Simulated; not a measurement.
# SbSI (Pna2_1): the HSE06 gap against the k mesh of the hybrid

Aim: see how gap, energy and time of SbSI (Pna2_1) follow the k mesh of the hybrid.

Method: DFT, HSE06, plane waves, PAW, in the unnamed code.

**1. Set-up**

The structure is orthorhombic, space group Pna2_1 (No. 33). Conventional cell: a = 9.151 Å, b = 10.703 Å, c = 4.143 Å, α = 90.00°, β = 90.00°, γ = 90.00°. Sb has 3 S at 2.49 to 2.78 Å and 2 I at 3.07 to 3.18 Å nearest. Nearest to S lie 3 Sb at 2.49 to 2.78 Å. Nearest to I lie 2 Sb at 3.07 to 3.18 Å. Farther neighbours and most contacts between anions are not listed.

The cell and positions are those that the Materials Project relaxed with its own functionals (PBE, PBE+U or r2SCAN), kept fixed. Spin-orbit coupling is left out unless a step names it. The default PAW set here is soft_2. Its files were made with PBE.

**2. k mesh of the hybrid: 2×1×2**

Input file input.yaml:

```yaml
crystal:
  lattice:
    - [9.150549, 0.0, 0.0]
    - [0.0, 10.702902, 0.0]
    - [0.0, 0.0, 4.14322]
  atoms:
    - { symbol: Sb, position: [0.604376, 0.377816, 0.281016] }
    - { symbol: Sb, position: [0.395624, 0.622184, 0.781016] }
    - { symbol: Sb, position: [0.895624, 0.877816, 0.781016] }
    - { symbol: Sb, position: [0.104376, 0.122184, 0.281016] }
    - { symbol: S, position: [0.350023, 0.459803, 0.267326] }
    - { symbol: S, position: [0.649977, 0.540197, 0.767326] }
    - { symbol: S, position: [0.149977, 0.959803, 0.767326] }
    - { symbol: S, position: [0.850023, 0.040197, 0.267326] }
    - { symbol: I, position: [0.009848, 0.68223, 0.260958] }
    - { symbol: I, position: [0.990152, 0.31777, 0.760958] }
    - { symbol: I, position: [0.490152, 0.18223, 0.760958] }
    - { symbol: I, position: [0.509848, 0.81777, 0.260958] }
kpoints:
  mp_grid: { grid: [2, 1, 2] }
  band_path:
    path:
      - [0.0, 0.0, 0.0]
      - [0.5, 0.0, 0.0]
      - [0.5, 0.5, 0.0]
      - [0.0, 0.5, 0.0]
      - [0.0, 0.0, 0.5]
      - [0.5, 0.0, 0.5]
      - [0.5, 0.5, 0.5]
      - [0.0, 0.5, 0.5]
      - [0.5, 0.0, 0.15]
    npoints: 1
hamiltonian:
  xc: hse06
scf:
  occupations: { method: fixed }
  n_extra_bands: 8
output:
  eigenvalues: true
```

Launch:

```sh
$ dft run input.yaml --threads 24 --pin off --max-ram 82944MiB --backend cuda --events-out ev --progress --plain --runs-dir out --devices 1 --max-vram 78GiB
```

Numbers of over 12 decimals in the logs are rounded to 6 here.

The log of the run:

```text
scf.n_extra_bands = 8 over 76 filled bands (N_el = 152.0): the run solves 84 bands
exact exchange: scf.exx.singularity resolves to wigner_seitz, which cuts the screened interaction at the faces of the exchange supercell's Wigner-Seitz cell, so that each pair interacts once, at the shortest of its separations (the periodic images that this leaves out come, for a point-like exchange hole, to about 0.014 eV on a filled level). The cut falls within the interaction's reach, and what an exchange supercel [...]
GPUs: using 1 of 1 available (devices: 1).
Engine: dft, aarch64-unknown-linux-gnu
Pseudopotentials: kind: paw
Pseudopotential: Sb, paw, valence charge 15, recommended cutoff 420 eV (normal), Sb.paw
Pseudopotential: S, paw, valence charge 6, recommended cutoff 420 eV (normal), S.paw
Pseudopotential: I, paw, valence charge 17, recommended cutoff 420 eV (normal), I.paw
Functional definition: HSE06
  parameter a = 0.25
  parameter omega = 0.11/bohr
  exchange = pbe_x - a*pbe_x_sr(omega) + a*exact_x_sr(omega)
  correlation = pbe_c
davidson cushion auto → on  (no smearing: the cushion is to keep the highest requested band from converging to the state above it; pin scf.eigensolver.cushion to override)
[...]
Crystal: 12 atoms, lattice volume = 405.776 Å³
Basis set: ecut = 420 eV, 7949 PW (Γ)
Bands: 84, of which v1, the nominal top of the filled ones, is band 76 counted from 1 (75 counted from 0)
Symmetry: 4 space group operations
Space group: Pna21 (ITA 33), of the structure as read, at distance tolerance 7.4e-5 Å
k-points: 4
Non-local potential: Sb, projectors of the file, l = 0: 2, l = 1: 2, l = 2: 2, l = 3: 2
Non-local potential: S, projectors of the file, l = 0: 2, l = 1: 2, l = 2: 2
Non-local potential: I, projectors of the file, l = 0: 2, l = 1: 2, l = 2: 2, l = 3: 2
PAW form: soft (Blöchl's): semilocal exchange-correlation on the pseudo side does not see the compensation charge
PAW frozen core: Sb, regenerated for the run's functional, and the local potential with it (the file was generated under x = pbe(κ = 0.804, μ = 0.219515), c = pbe(β = 0.066725))
PAW frozen core: S, regenerated for the run's functional, and the local potential with it (the file was generated under x = pbe(κ = 0.804, μ = 0.219515), c = pbe(β = 0.066725))
PAW frozen core: I, regenerated for the run's functional, and the local potential with it (the file was generated under x = pbe(κ = 0.804, μ = 0.219515), c = pbe(β = 0.066725))
PAW one-centre angular grid: Sb, 590 points (default); XC on 64 Gauss nodes
PAW one-centre angular grid: S, 110 points (default); XC on 64 Gauss nodes
PAW one-centre angular grid: I, 590 points (default); XC on 96 Gauss nodes
Initial density: superposition of atomic densities (neutral atoms: chi_scale 0, normalization atom), corrected by the library's trained network
Initial wavefunctions: pseudopotential atomic-orbital guess
[...]
Functional: x = pbe(κ = 0.804, μ = 0.219515), c = pbe(β = 0.066725), warm-up for x = pbe(κ = 0.804, μ = 0.219515) + 0.25 (exact − pbe) at short range (hse, ω = 0.207870 Å⁻¹), c = pbe(β = 0.066725); HSE06 as pw.x's `hse` composes it (authors' and Libxc's form: `xc: wpbeh`)
[...]
hybrid outer 1: dexx = +3.906e-2 eV, tail = 2.77e-4 eV
[...]
SCF 3 converged in 4 iterations: F = -59639.022959 eV  dr2 = 3.40e-8
[...]
hybrid outer 2: dexx = +5.785e-6 eV, tail = 1.38e-7 eV, Δε = 3.17e-3 eV (about 1.09e-4 eV left of the loop's levels)
[...]
NSCF: frozen V_eff on 9 k-points
hybrid SCF converged: 2 outer / 11 inner (+4 warm-up), last move |dexx| = 5.79e-6 eV, tail = 1.38e-7 eV
Stability not checked: this state was not tested for a lower state beside it, because the functional holds exact exchange (a hybrid, or Hartree-Fock), whose exchange loop this test does not read (fock_operator; see scf.lower_state_search)
Free energy (F): -59639.022959 eV
Frozen-core exchange: fock
Harris-Foulkes:  -59639.022959 eV  (|F-HF|=2.71e-9)
Internal energy: -59639.022959 eV  (E = F + TS)
E sigma→0 (E₀):  -59639.022959 eV
Fermi energy:    4.460723 eV
--- Per-component energies (eV) ---
  E_band       = -2777.105259
  E_kinetic    = 1990.392690
  E_local      = -16712.126979  (includes V_loc(G=0)·N_el)
  E_nonlocal   = 1191.603645
  E_hartree    = 7972.112218
  E_xc         = -1165.118865
  E_vxc        = -997.305869  (∫ρ·V_xc dr)
  E_exx        = -406.330619  (= α·E_x^exact, valence–valence)
  E_paw        = -39875.499201  (= ΣΔE_a)
  E_vpaw       = -3381.234282  (= ΣTr[D̂ρ^β])
  E_aug_tail   = -0.000042  (compensation charges beyond the density's cutoff)
  E_ewald      = -12632.353568
  E_core_change = -1.702236  (= ΣΔE_core)
  E_smearing   = -0.000000  (= −TS)
  E_closure    = -0.000000  (closes the sum)
  Σ components = -59639.022959   (vs F -59639.022959, Δ=-7.28e-12)
--- Band table (eV) ---
  k-point 0: bands = ["-41.7865", "-41.7865", "-41.7865", "-41.7865", "-41.7791", "-41.7790", "-41.7789", "-41.7789", "-41.7124", "-41.7124", "-41.7122", "-41.7122", "-41.6568", "-41.6568", "-41.6567", "-41.6567", "-41.6473", "-41.6473", "-41.6473", "-41.6473", "-26.5909", "-26.5908", "-26.5901", "-26.5900", "-26.5877", "-26.5877", "-26.5870", "-26.5870", "-26.5331", "-26.5331", "-26.5257", "-26.5257", "-26.5170", "- [...]
  k-point 1: bands = ["-41.7863", "-41.7863", "-41.7863", "-41.7863", "-41.7787", "-41.7787", "-41.7787", "-41.7787", "-41.7123", "-41.7123", "-41.7123", "-41.7123", "-41.6568", "-41.6568", "-41.6568", "-41.6568", "-41.6470", "-41.6470", "-41.6470", "-41.6470", "-26.5949", "-26.5949", "-26.5949", "-26.5949", "-26.5818", "-26.5818", "-26.5818", "-26.5818", "-26.5276", "-26.5276", "-26.5276", "-26.5276", "-26.5180", "- [...]
  k-point 2: bands = ["-41.7865", "-41.7865", "-41.7865", "-41.7865", "-41.7790", "-41.7790", "-41.7789", "-41.7789", "-41.7123", "-41.7123", "-41.7122", "-41.7122", "-41.6568", "-41.6568", "-41.6567", "-41.6567", "-41.6473", "-41.6473", "-41.6473", "-41.6473", "-26.5909", "-26.5909", "-26.5900", "-26.5900", "-26.5877", "-26.5877", "-26.5870", "-26.5870", "-26.5331", "-26.5331", "-26.5257", "-26.5257", "-26.5170", "- [...]
  k-point 3: bands = ["-41.7863", "-41.7863", "-41.7863", "-41.7863", "-41.7787", "-41.7787", "-41.7787", "-41.7787", "-41.7123", "-41.7123", "-41.7123", "-41.7123", "-41.6568", "-41.6568", "-41.6568", "-41.6568", "-41.6470", "-41.6470", "-41.6470", "-41.6470", "-26.5949", "-26.5949", "-26.5949", "-26.5949", "-26.5818", "-26.5818", "-26.5818", "-26.5818", "-26.5276", "-26.5276", "-26.5276", "-26.5276", "-26.5180", "- [...]
```

Run time: 8.2 s. Hardware: 1 × NVIDIA GB200 (shared by 2 runs) with 24 threads of Arm Neoverse V2, shared host; peak memory 1.5 GiB.

This step gave:

```
gap                     : 2.371 eV
valence top at          : k = (0.500, 0.000, 0.150)
conduction bottom at    : S
least direct gap        : 2.543 eV
exact-exchange fraction : 0.25
```

The gap is indirect, with the least direct gap 0.17 eV higher.

**3. k mesh of the hybrid: 2×2×4**

Edit input.yaml of step 2 so:

```diff
@@ -19,3 +19,3 @@
 kpoints:
-  mp_grid: { grid: [2, 1, 2] }
+  mp_grid: { grid: [2, 2, 4] }
   band_path:
```

The log of the run:

```text
[...]
GPUs: using 1 of 1 available (devices: 1).
[...]
Crystal: 12 atoms, lattice volume = 405.776 Å³
Basis set: ecut = 420 eV, 7949 PW (Γ)
Bands: 84, of which v1, the nominal top of the filled ones, is band 76 counted from 1 (75 counted from 0)
Symmetry: 4 space group operations
[...]
k-points: 12 of 16 (time reversal used)
[...]
SCF 3 converged in 4 iterations: F = -59638.931971 eV  dr2 = 6.28e-8
[...]
NSCF: frozen V_eff on 9 k-points
[...]
Free energy (F): -59638.931971 eV
Frozen-core exchange: fock
[...]
Internal energy: -59638.931971 eV  (E = F + TS)
E sigma→0 (E₀):  -59638.931971 eV
Fermi energy:    4.509807 eV
[...]
--- Band table (eV; the first three rows and the last of 12) ---
[...]
```

The job ended after 15 s (1 × NVIDIA GB200 (shared by 2 runs) with 24 threads; peak memory 2.3 GiB; 1.9 min of CPU time).

This step gave:

| Item | Value |
| --- | --- |
| gap | 2.356 eV |
| valence top at | k = (0.500, 0.000, 0.150) |
| conduction bottom at | S |
| least direct gap | 2.532 eV |

The gap is 2.356 eV, −0.015 eV from the run before at this level.

**4. The series**

Differences are against the last row; a negative gap means that bands overlap, and a run with a band path holds that path's time. Times are wall times on 1 × NVIDIA GB200 (shared by 2 runs) with 24 threads of Arm Neoverse V2, shared host, good to a factor of about two.

```
k mesh of the hybrid  gap (eV)  direct gap (eV)  gap error (eV)  energy error (meV/atom)  irreducible k   time
               2×1×2     2.371            2.543          +0.015                     −7.6              4  8.2 s
               2×2×4     2.356            2.532          +0.000                     +0.0             12   15 s
```

**5. What came out**

```json
{
 "2×1×2": "2.371 eV",
 "2×2×4": "2.356 eV"
}
```

What this shows: The gap holds to 0.02 eV from 2×1×2 on, the cheapest setting tried. At 2×1×2 the gap is off by +0.015 eV and the energy by −8 meV/atom. The gap is read over the mesh and added points near the edges, so meshes differ mainly through the density and, for a hybrid, the exchange operator.

[Paths, hosts, dates, memory and timing lines, banners, echoed tables and standing remarks are left out of the program output.]

[Logs are printed without paths, hosts, clocks, repeated set-up lines and the standing remarks that a program may print on its own settings, such as how far it seeks lower states.]

[Runs of the session that timed out or met a known fault of the program may be left out.]

[Cells called generated may have been cut or substituted from an entry of the Crystallography Open Database or the Materials Project.]

[Hosts, paths, dates, database ids (printed as entryN), source tags and the programs' standing remarks are cut or masked in the printed files.]
